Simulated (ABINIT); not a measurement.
# Beyond one shot: BiOBr (P4/nmm)

Wanted: G0W0 and self-consistent gaps of BiOBr (P4/nmm), with the cost of the cycles.

Method: PBEsol and many-body steps on it, plane waves, in ABINIT 10.8.3.

Most raw output is cut from this account.

The database entry behind the starting cell differs from later determinations by our own check (0.1 to 0.3 % short, probably kX units), so it need not match the best structure at ambient conditions.

## Step 1: The starting structure

Symmetry: P4/nmm, No. 129, tetragonal system. The conventional cell has a = 3.916 Å, b = 3.916 Å, c = 8.077 Å, α = 90.00°, β = 90.00°, γ = 90.00°. Nearest to Bi lie 4 O at 2.32 Å and 4 Br at 3.18 Å. Nearest to Br lie 4 Bi at 3.18 Å. Nearest to O lie 4 Bi at 2.32 Å. Farther neighbours and most contacts between anions are not listed.

The cell and positions come from the Crystallography Open Database and are kept as given unless a step says otherwise. Spin-orbit coupling is left out unless a step names it.

## Step 2: Empty states on the mesh, 4×4×2 mesh, 146 bands

This step: ABINIT 10.8.3; DFT, PBEsol, plane waves, norm-conserving pseudopotentials.

The sums over transitions need many empty states on a uniform mesh; this step solves for them.

File run.abi:

```
acell 3*1.0 Angstrom
rprim 
  3.916000000000 0.000000000000 0.000000000000
  0.000000000000 3.916000000000 0.000000000000
  0.000000000000 0.000000000000 8.077000000000
ntypat 3
znucl 83 35 8
natom 6
typat 1 1 2 2 3 3
xred 
  0.000000000000 0.500000000000 0.154000000000
  0.500000000000 0.000000000000 0.846000000000
  0.000000000000 0.500000000000 0.653000000000
  0.500000000000 0.000000000000 0.347000000000
  0.000000000000 0.000000000000 0.000000000000
  0.500000000000 0.500000000000 0.000000000000
pp_dirpath "pseudos"
pseudos "Bi.upf, Br.upf, O.upf"
ecut 42
ngkpt 4 4 2
nshiftk 1
shiftk 0 0 0
kptopt 1
chksymbreak 0
iscf -2
irdden 1
istwfk *1
nband 146
nbdbuf 12
tolwfr 1e-09
nstep 60
prtvol 0
indata_prefix "in"
outdata_prefix "out"
tmpdata_prefix "tmp"
```

The run is started by

```bash
> OMP_NUM_THREADS=1 mpirun -n 4 abinit run.abi > log
```

Wall time 2.7 min (4 MPI ranks of Arm Neoverse V2, shared host); peak memory 0.69 GiB; 11 min of CPU time.

This step gave:

```yaml
gap: 2.207 eV
k_of_the_valence_top: 0.5, 0, 0.5
k_of_the_conduction_bottom: 0, 0, 0.5
least_direct_gap: 2.272 eV
k_points_computed: 12
lowest_point_of_the_top_converged_band_above_the_valence_top: 39.54 eV
```

On this mesh the gap is 2.207 eV.

The density comes from a self-consistent run that is not shown.

## Step 3: Screening, 4×4×2 mesh, 134 bands, screening to 103.4 eV

The RPA dielectric matrix is built and inverted for each q.

This step: RPA screening on PBEsol, plane waves, norm-conserving pseudopotentials.

run.abi, as its differences from that of step 2:

```diff
@@ -24,10 +24,11 @@
 chksymbreak 0
-iscf -2
-irdden 1
 istwfk *1
-nband 146
-nbdbuf 12
-tolwfr 1e-09
-nstep 60
-prtvol 0
+occopt 1
+irdwfk 1
+optdriver 3
+nband 134
+ecuteps 3.8
+inclvkb 2
+awtr 1
+symchi 1
 indata_prefix "in"
```

Wall time 4.4 min (4 MPI ranks); peak memory 3.8 GiB; 17 min of CPU time.

This step gave:

* ε∞ with local fields, on this mesh, along the program's q direction: 6.791
* the same without local fields: 7.725
* plasma frequency: 32.00 eV
* plane waves in the screening matrix: 305

Local fields lower ε∞ by 12 %. On a Γ-centred mesh this coarse the value itself is usually too large, while a short band sum pulls it down.

## Step 4: G0W0

The self-energy is evaluated for the states that the input lists, and the levels follow from it, in one-shot runs by the linearised quasiparticle equation.

This step: G0W0 on PBEsol, plane waves, norm-conserving pseudopotentials.

run.abi, as its differences from that of step 3:

```diff
@@ -27,8 +27,19 @@
 irdwfk 1
-optdriver 3
+optdriver 4
 nband 134
+gwcalctyp 0
+ecutsigx 42
+symsigma 1
+nkptgw 3
+kptgw 
+  0.5000000000 0.0000000000 0.5000000000
+  0.0000000000 0.0000000000 0.5000000000
+  0.0000000000 0.0000000000 0.0000000000
+bdgw 
+  45 48
+  44 48
+  44 48
 ecuteps 3.8
-inclvkb 2
-awtr 1
-symchi 1
+irdscr 1
+ppmodel 1
 indata_prefix "in"
```

It took 37 s on 4 MPI ranks; peak memory 3.2 GiB; 2.4 min of CPU time.

This step gave:

```
G0W0 gap on the points computed              : 3.631 eV
starting gap on the mesh                     : 2.207 eV
k of the valence top                         : 0.5, 0, 0.5
k of the conduction bottom                   : 0, 0, 0.5
Z at the valence top                         : 0.801
Z at the conduction bottom                   : 0.834
least direct G0W0 gap on the computed points : 4.200 eV
```

The gap on the mesh goes from 2.21 eV to 3.63 eV, a correction of +1.42 eV.

## Step 5: evGW0, cycle 1

This step: evGW0 on PBEsol, plane waves, norm-conserving pseudopotentials.

run.abi, as its differences from that of step 4:

```diff
@@ -29,14 +29,32 @@
 nband 134
-gwcalctyp 0
+gwcalctyp 10
 ecutsigx 42
 symsigma 1
-nkptgw 3
+nkptgw 12
 kptgw 
+  0.0000000000 0.0000000000 0.0000000000
+  0.2500000000 0.0000000000 0.0000000000
+  0.5000000000 0.0000000000 0.0000000000
+  0.2500000000 0.2500000000 0.0000000000
+  0.5000000000 0.2500000000 0.0000000000
+  0.5000000000 0.5000000000 0.0000000000
+  0.0000000000 0.0000000000 0.5000000000
+  0.2500000000 0.0000000000 0.5000000000
   0.5000000000 0.0000000000 0.5000000000
-  0.0000000000 0.0000000000 0.5000000000
-  0.0000000000 0.0000000000 0.0000000000
+  0.2500000000 0.2500000000 0.5000000000
+  0.5000000000 0.2500000000 0.5000000000
+  0.5000000000 0.5000000000 0.5000000000
 bdgw 
-  45 48
-  44 48
-  44 48
+  33 52
+  33 52
+  33 52
+  33 52
+  33 52
+  33 52
+  33 52
+  33 52
+  33 52
+  33 52
+  33 52
+  33 52
 ecuteps 3.8
```

It took 12 min on 4 MPI ranks; peak memory 6.1 GiB.

Numbers from this step:

| Item | Value |
| --- | --- |
| quasiparticle gap on the mesh | 3.711 eV |
| gap of the density functional on the mesh | 2.207 eV |
| k of the valence top | 0.5, 0.5, 0 |
| k of the conduction bottom | 0, 0, 0.5 |
| Z at the valence top | 0.805 |
| Z at the conduction bottom | 0.834 |
| least direct quasiparticle gap on the computed points | 3.966 eV |

Against G0W0 in ABINIT (4×4×2 mesh, 134 bands, screening to 103.4 eV, Godby-Needs plasmon pole), the gap moves by +0.080 eV. This first cycle still uses the starting levels; it takes the full correction, at all points of the mesh, and its linearised value is 3.550 eV, which differs from the one-shot value, so the two runs differ in points or set-up as well.

## Step 6: evGW0, cycle 2

The corrected levels of the last cycle go back in.

run.abi, as its differences from that of step 5:

```diff
@@ -62,2 +62,3 @@
 ppmodel 1
+irdqps 1
 indata_prefix "in"
```

Elapsed: 12 min, on 4 MPI ranks; peak memory 6.1 GiB; 48 min of CPU time.

This step gave:

```
quasiparticle gap on the mesh                         : 3.714 eV
gap of the density functional on the mesh             : 2.207 eV
k of the valence top                                  : 0.5, 0, 0
k of the conduction bottom                            : 0, 0, 0.5
least direct quasiparticle gap on the computed points : 3.979 eV
```

Against the cycle before, the gap moves by +0.003 eV.

## Step 7: Screening, 4×4×2 mesh, 134 bands, screening to 103.4 eV

This step: RPA screening on PBEsol, plane waves, norm-conserving pseudopotentials.

File run.abi:

```
acell 3*1.0 Angstrom
rprim 
  3.916000000000 0.000000000000 0.000000000000
  0.000000000000 3.916000000000 0.000000000000
  0.000000000000 0.000000000000 8.077000000000
ntypat 3
znucl 83 35 8
natom 6
typat 1 1 2 2 3 3
xred 
  0.000000000000 0.500000000000 0.154000000000
  0.500000000000 0.000000000000 0.846000000000
  0.000000000000 0.500000000000 0.653000000000
  0.500000000000 0.000000000000 0.347000000000
  0.000000000000 0.000000000000 0.000000000000
  0.500000000000 0.500000000000 0.000000000000
pp_dirpath "pseudos"
pseudos "Bi.upf, Br.upf, O.upf"
ecut 42
ngkpt 4 4 2
nshiftk 1
shiftk 0 0 0
kptopt 1
chksymbreak 0
istwfk *1
occopt 1
irdwfk 1
optdriver 3
nband 134
ecuteps 3.8
inclvkb 2
awtr 1
symchi 1
gwcalctyp 10
mbpt_sciss 1.567 eV
nqptdm 1
qptdm 
  0 0 0
indata_prefix "in"
outdata_prefix "out"
tmpdata_prefix "tmp"
```

Wall time 98 s (4 MPI ranks); peak memory 3.8 GiB.

This step gave:

```yaml
eps_infinity_with_local_fields_on_this_mesh_along_the_program_s_q_direction: 5.559
the_same_without_local_fields: 6.236
plasma_frequency: 32.00 eV
plane_waves_in_the_screening_matrix: 305
```

This screening uses the functional's bands under a rigid shift, the mean opening of the cycle before.

## Step 8: Screening, 4×4×2 mesh, 134 bands, screening to 103.4 eV

This step: RPA screening on PBEsol from quasiparticle energies, plane waves, norm-conserving pseudopotentials.

run.abi, as its differences from that of step 7:

```diff
@@ -33,7 +33,17 @@
 symchi 1
+irdqps 1
 gwcalctyp 10
-mbpt_sciss 1.567 eV
-nqptdm 1
+nqptdm 11
 qptdm 
-  0 0 0
+  0.2500000000 0.0000000000 0.0000000000
+  0.5000000000 0.0000000000 0.0000000000
+  0.2500000000 0.2500000000 0.0000000000
+  0.5000000000 0.2500000000 0.0000000000
+  0.5000000000 0.5000000000 0.0000000000
+  0.0000000000 0.0000000000 0.5000000000
+  0.2500000000 0.0000000000 0.5000000000
+  0.5000000000 0.0000000000 0.5000000000
+  0.2500000000 0.2500000000 0.5000000000
+  0.5000000000 0.2500000000 0.5000000000
+  0.5000000000 0.5000000000 0.5000000000
 indata_prefix "in"
```

File mrgscr.stdin:

```
2
merged
q0_SCR
out_SCR
1
```

The run is started by

```bash
> OMP_NUM_THREADS=1 mpirun -n 4 abinit run.abi > log; mrgscr < mrgscr.stdin
```

The job ended after 3 min (4 MPI ranks; peak memory 3.5 GiB; 12 min of CPU time).

Numbers from this step:

```
plasma frequency                    : 32.00 eV
plane waves in the screening matrix : 305
```

This screening reads the quasiparticle levels of the cycle before.

## Step 9: evGW, cycle 1

This step: evGW on PBEsol, plane waves, norm-conserving pseudopotentials.

run.abi, as its differences from that of step 8:

```diff
@@ -27,12 +27,10 @@
 irdwfk 1
-optdriver 3
+optdriver 4
 nband 134
-ecuteps 3.8
-inclvkb 2
-awtr 1
-symchi 1
-irdqps 1
 gwcalctyp 10
-nqptdm 11
-qptdm 
+ecutsigx 42
+symsigma 1
+nkptgw 12
+kptgw 
+  0.0000000000 0.0000000000 0.0000000000
   0.2500000000 0.0000000000 0.0000000000
@@ -48,2 +46,19 @@
   0.5000000000 0.5000000000 0.5000000000
+bdgw 
+  33 52
+  33 52
+  33 52
+  33 52
+  33 52
+  33 52
+  33 52
+  33 52
+  33 52
+  33 52
+  33 52
+  33 52
+ecuteps 3.8
+irdscr 1
+ppmodel 1
+irdqps 1
 indata_prefix "in"
```

The run is started by

```bash
> OMP_NUM_THREADS=1 mpirun -n 4 abinit run.abi > log
```

It took 12 min on 4 MPI ranks; peak memory 6.1 GiB.

Numbers from this step:

| Quantity | Value |
| --- | --- |
| quasiparticle gap on the mesh | 3.993 eV |
| gap of the density functional on the mesh | 2.207 eV |
| k of the valence top | 0.25, 0, 0.5 |
| k of the conduction bottom | 0, 0, 0.5 |
| least direct quasiparticle gap on the computed points | 4.248 eV |

Against G0W0 in ABINIT (4×4×2 mesh, 134 bands, screening to 103.4 eV, Godby-Needs plasmon pole), the gap moves by +0.362 eV.

## Step 10: Screening, 4×4×2 mesh, 134 bands, screening to 103.4 eV

This step: RPA screening on PBEsol, plane waves, norm-conserving pseudopotentials.

File run.abi:

```
acell 3*1.0 Angstrom
rprim 
  3.916000000000 0.000000000000 0.000000000000
  0.000000000000 3.916000000000 0.000000000000
  0.000000000000 0.000000000000 8.077000000000
ntypat 3
znucl 83 35 8
natom 6
typat 1 1 2 2 3 3
xred 
  0.000000000000 0.500000000000 0.154000000000
  0.500000000000 0.000000000000 0.846000000000
  0.000000000000 0.500000000000 0.653000000000
  0.500000000000 0.000000000000 0.347000000000
  0.000000000000 0.000000000000 0.000000000000
  0.500000000000 0.500000000000 0.000000000000
pp_dirpath "pseudos"
pseudos "Bi.upf, Br.upf, O.upf"
ecut 42
ngkpt 4 4 2
nshiftk 1
shiftk 0 0 0
kptopt 1
chksymbreak 0
istwfk *1
occopt 1
irdwfk 1
optdriver 3
nband 134
ecuteps 3.8
inclvkb 2
awtr 1
symchi 1
gwcalctyp 10
mbpt_sciss 1.863 eV
nqptdm 1
qptdm 
  0 0 0
indata_prefix "in"
outdata_prefix "out"
tmpdata_prefix "tmp"
```

Elapsed: 100 s, on 4 MPI ranks; peak memory 3.8 GiB.

Numbers from this step:

```
ε∞ with local fields, on this mesh, along the program's q direction : 5.390
the same without local fields                                       : 6.033
plasma frequency                                                    : 32.00 eV
plane waves in the screening matrix                                 : 305
```

This screening uses the functional's bands under a rigid shift, the mean opening of the cycle before.

## Step 11: Screening, 4×4×2 mesh, 134 bands, screening to 103.4 eV

This step: RPA screening on PBEsol from quasiparticle energies, plane waves, norm-conserving pseudopotentials.

run.abi, as its differences from that of step 10:

```diff
@@ -33,7 +33,17 @@
 symchi 1
+irdqps 1
 gwcalctyp 10
-mbpt_sciss 1.863 eV
-nqptdm 1
+nqptdm 11
 qptdm 
-  0 0 0
+  0.2500000000 0.0000000000 0.0000000000
+  0.5000000000 0.0000000000 0.0000000000
+  0.2500000000 0.2500000000 0.0000000000
+  0.5000000000 0.2500000000 0.0000000000
+  0.5000000000 0.5000000000 0.0000000000
+  0.0000000000 0.0000000000 0.5000000000
+  0.2500000000 0.0000000000 0.5000000000
+  0.5000000000 0.0000000000 0.5000000000
+  0.2500000000 0.2500000000 0.5000000000
+  0.5000000000 0.2500000000 0.5000000000
+  0.5000000000 0.5000000000 0.5000000000
 indata_prefix "in"
```

mrgscr.stdin is that of step 8.

The run is started by

```bash
> OMP_NUM_THREADS=1 mpirun -n 4 abinit run.abi > log; mrgscr < mrgscr.stdin
```

Wall time 2.8 min (4 MPI ranks); peak memory 3.5 GiB.

Numbers from this step:

- plasma frequency: 32.00 eV
- plane waves in the screening matrix: 305

This screening reads the quasiparticle levels of the cycle before.

## Step 12: evGW, cycle 2

This step: evGW on PBEsol, plane waves, norm-conserving pseudopotentials.

run.abi, as its differences from that of step 11:

```diff
@@ -27,12 +27,10 @@
 irdwfk 1
-optdriver 3
+optdriver 4
 nband 134
-ecuteps 3.8
-inclvkb 2
-awtr 1
-symchi 1
-irdqps 1
 gwcalctyp 10
-nqptdm 11
-qptdm 
+ecutsigx 42
+symsigma 1
+nkptgw 12
+kptgw 
+  0.0000000000 0.0000000000 0.0000000000
   0.2500000000 0.0000000000 0.0000000000
@@ -48,2 +46,19 @@
   0.5000000000 0.5000000000 0.5000000000
+bdgw 
+  33 52
+  33 52
+  33 52
+  33 52
+  33 52
+  33 52
+  33 52
+  33 52
+  33 52
+  33 52
+  33 52
+  33 52
+ecuteps 3.8
+irdscr 1
+ppmodel 1
+irdqps 1
 indata_prefix "in"
```

The run is started by

```bash
> OMP_NUM_THREADS=1 mpirun -n 4 abinit run.abi > log
```

It took 13 min on 4 MPI ranks; peak memory 6.1 GiB.

This step gave:

| Item | Value |
| --- | --- |
| quasiparticle gap on the mesh | 4.021 eV |
| gap of the density functional on the mesh | 2.207 eV |
| k of the valence top | 0.25, 0, 0.5 |
| k of the conduction bottom | 0, 0, 0.5 |
| least direct quasiparticle gap on the computed points | 4.285 eV |

Against the cycle before, the gap moves by +0.028 eV.

## Step 13: Screening, 4×4×2 mesh, 134 bands, screening to 103.4 eV

This step: RPA screening on PBEsol, plane waves, norm-conserving pseudopotentials.

File run.abi:

```
acell 3*1.0 Angstrom
rprim 
  3.916000000000 0.000000000000 0.000000000000
  0.000000000000 3.916000000000 0.000000000000
  0.000000000000 0.000000000000 8.077000000000
ntypat 3
znucl 83 35 8
natom 6
typat 1 1 2 2 3 3
xred 
  0.000000000000 0.500000000000 0.154000000000
  0.500000000000 0.000000000000 0.846000000000
  0.000000000000 0.500000000000 0.653000000000
  0.500000000000 0.000000000000 0.347000000000
  0.000000000000 0.000000000000 0.000000000000
  0.500000000000 0.500000000000 0.000000000000
pp_dirpath "pseudos"
pseudos "Bi.upf, Br.upf, O.upf"
ecut 42
ngkpt 4 4 2
nshiftk 1
shiftk 0 0 0
kptopt 1
chksymbreak 0
istwfk *1
occopt 1
irdwfk 1
optdriver 3
nband 134
ecuteps 3.8
inclvkb 2
awtr 1
symchi 1
gwcalctyp 10
mbpt_sciss 1.896 eV
nqptdm 1
qptdm 
  0 0 0
indata_prefix "in"
outdata_prefix "out"
tmpdata_prefix "tmp"
```

Elapsed: 2 min, on 4 MPI ranks; peak memory 3.8 GiB; 7.8 min of CPU time.

This step gave:

```yaml
eps_infinity_with_local_fields_on_this_mesh_along_the_program_s_q_direction: 5.372
the_same_without_local_fields: 6.011
plasma_frequency: 32.00 eV
plane_waves_in_the_screening_matrix: 305
```

This screening uses the functional's bands under a rigid shift, the mean opening of the cycle before.

## Step 14: Screening, 4×4×2 mesh, 134 bands, screening to 103.4 eV

This step: RPA screening on PBEsol from quasiparticle energies, plane waves, norm-conserving pseudopotentials.

run.abi, as its differences from that of step 13:

```diff
@@ -33,7 +33,17 @@
 symchi 1
+irdqps 1
 gwcalctyp 10
-mbpt_sciss 1.896 eV
-nqptdm 1
+nqptdm 11
 qptdm 
-  0 0 0
+  0.2500000000 0.0000000000 0.0000000000
+  0.5000000000 0.0000000000 0.0000000000
+  0.2500000000 0.2500000000 0.0000000000
+  0.5000000000 0.2500000000 0.0000000000
+  0.5000000000 0.5000000000 0.0000000000
+  0.0000000000 0.0000000000 0.5000000000
+  0.2500000000 0.0000000000 0.5000000000
+  0.5000000000 0.0000000000 0.5000000000
+  0.2500000000 0.2500000000 0.5000000000
+  0.5000000000 0.2500000000 0.5000000000
+  0.5000000000 0.5000000000 0.5000000000
 indata_prefix "in"
```

mrgscr.stdin is that of step 11.

The run is started by

```bash
> OMP_NUM_THREADS=1 mpirun -n 4 abinit run.abi > log; mrgscr < mrgscr.stdin
```

Wall time 3.1 min (4 MPI ranks); peak memory 3.5 GiB.

This step gave:

- plasma frequency: 32.00 eV
- plane waves in the screening matrix: 305

This screening reads the quasiparticle levels of the cycle before.

## Step 15: evGW, cycle 3

This step: evGW on PBEsol, plane waves, norm-conserving pseudopotentials.

run.abi, as its differences from that of step 14:

```diff
@@ -27,12 +27,10 @@
 irdwfk 1
-optdriver 3
+optdriver 4
 nband 134
-ecuteps 3.8
-inclvkb 2
-awtr 1
-symchi 1
-irdqps 1
 gwcalctyp 10
-nqptdm 11
-qptdm 
+ecutsigx 42
+symsigma 1
+nkptgw 12
+kptgw 
+  0.0000000000 0.0000000000 0.0000000000
   0.2500000000 0.0000000000 0.0000000000
@@ -48,2 +46,19 @@
   0.5000000000 0.5000000000 0.5000000000
+bdgw 
+  33 52
+  33 52
+  33 52
+  33 52
+  33 52
+  33 52
+  33 52
+  33 52
+  33 52
+  33 52
+  33 52
+  33 52
+ecuteps 3.8
+irdscr 1
+ppmodel 1
+irdqps 1
 indata_prefix "in"
```

The run is started by

```bash
> OMP_NUM_THREADS=1 mpirun -n 4 abinit run.abi > log
```

Run time: 13 min. Hardware: 4 MPI ranks; peak memory 6.1 GiB; 51 min of CPU time.

This step gave:

```yaml
quasiparticle_gap_on_the_mesh: 4.024 eV
gap_of_the_density_functional_on_the_mesh: 2.207 eV
k_of_the_valence_top: 0.25, 0, 0.5
k_of_the_conduction_bottom: 0, 0, 0.5
least_direct_quasiparticle_gap_on_the_computed_points: 4.286 eV
```

Against the cycle before, the gap moves by +0.003 eV.

## Step 16: Side by side

Times are wall times on 4 MPI ranks of Arm Neoverse V2, shared host, good to a factor of about two. A run's time includes the screening step that it read.

| run | mesh | bands | screening cutoff (eV) | DFT gap (eV) | gap on the mesh (eV) | direct (eV) | ε∞ used | time |
| --- | --- | --- | --- | --- | --- | --- | --- | --- |
| G0W0 | 4×4×2 | 134 | 103.4 | 2.207 | 3.631 | 4.200 | 6.79 | 5 min |
| evGW0, cycle 1 | 4×4×2 | 134 | 103.4 | 2.207 | 3.711 | 3.966 | 6.79 | 16 min |
| evGW0, cycle 2 | 4×4×2 | 134 | 103.4 | 2.207 | 3.714 | 3.979 | 6.79 | 16 min |
| evGW, cycle 1 | 4×4×2 | 134 | 103.4 | 2.207 | 3.993 | 4.248 | 5.56 | 17 min |
| evGW, cycle 2 | 4×4×2 | 134 | 103.4 | 2.207 | 4.021 | 4.285 | 5.39 | 17 min |
| evGW, cycle 3 | 4×4×2 | 134 | 103.4 | 2.207 | 4.024 | 4.286 | 5.37 | 18 min |

## Step 17: Results

```json
{"G0W0": "3.631 eV", "evGW0, cycle 1": "3.711 eV", "evGW0, cycle 2": "3.714 eV", "evGW, cycle 1": "3.993 eV", "evGW, cycle 2": "4.021 eV", "evGW, cycle 3": "4.024 eV", "known limits": "not at the basis limit; no spin-orbit coupling; coarse k mesh"}
```

Only the bands that the input lists are updated; the others, empty or deep, keep the functional's energies or take a rigid shift. The evGW loop starts from the last levels of evGW0, so its cycles and time come on top of those. evGW0 ends at 3.71 eV, +0.08 eV from G0W0, after 2 cycles that took 24 min beside the first screening; the last moved the gap by 0.003 eV. evGW ends at 4.02 eV, +0.39 eV from G0W0, after 3 cycles that took 52 min beside the first screening; the last moved the gap by 0.003 eV. Bands and cutoff are finite, so the gap is not at the basis limit. The miss can reach some tenths of an eV and take either sign; the mesh is an error of its own. A denser mesh or path gives a starting gap of 2.09 eV: the GW mesh misses a band edge, so its gaps are not the fundamental one. The 4×4×2 mesh is coarse for this cell, which bears on the long-range parts of exchange and screening. Where an edge is built on 6p states of lead, bismuth or thallium, scalar-relativistic gaps usually stand too wide, by a few tenths to over one eV. In the updated screening the q = 0 part is built from Kohn-Sham bands under a rigid shift, the other q from the quasiparticle levels. The many-body steps are scalar-relativistic: spin-orbit coupling is not in them.

[Paths, hosts, dates, memory and timing lines, banners, echoed tables and standing remarks are left out of the program output.]

[Logs are printed without paths, hosts, clocks, repeated set-up lines and the standing remarks that a program may print on its own settings, such as how far it seeks lower states.]

[Runs of the session that timed out or met a known fault of the program may be left out.]

[Hosts, paths, dates, database ids (printed as entryN), source tags and the programs' standing remarks are cut or masked in the printed files.]

[G0W0 gaps are taken among the corrected bands and points alone; a level outside them can change the order at an edge.]

[Where the unnamed code stands beside ABINIT at settings called matched, ABINIT's density can come from a denser mesh and the files from another edition; pairs whose starting gaps differed by over 0.03 eV were left out, so agreement reads better than it is.]
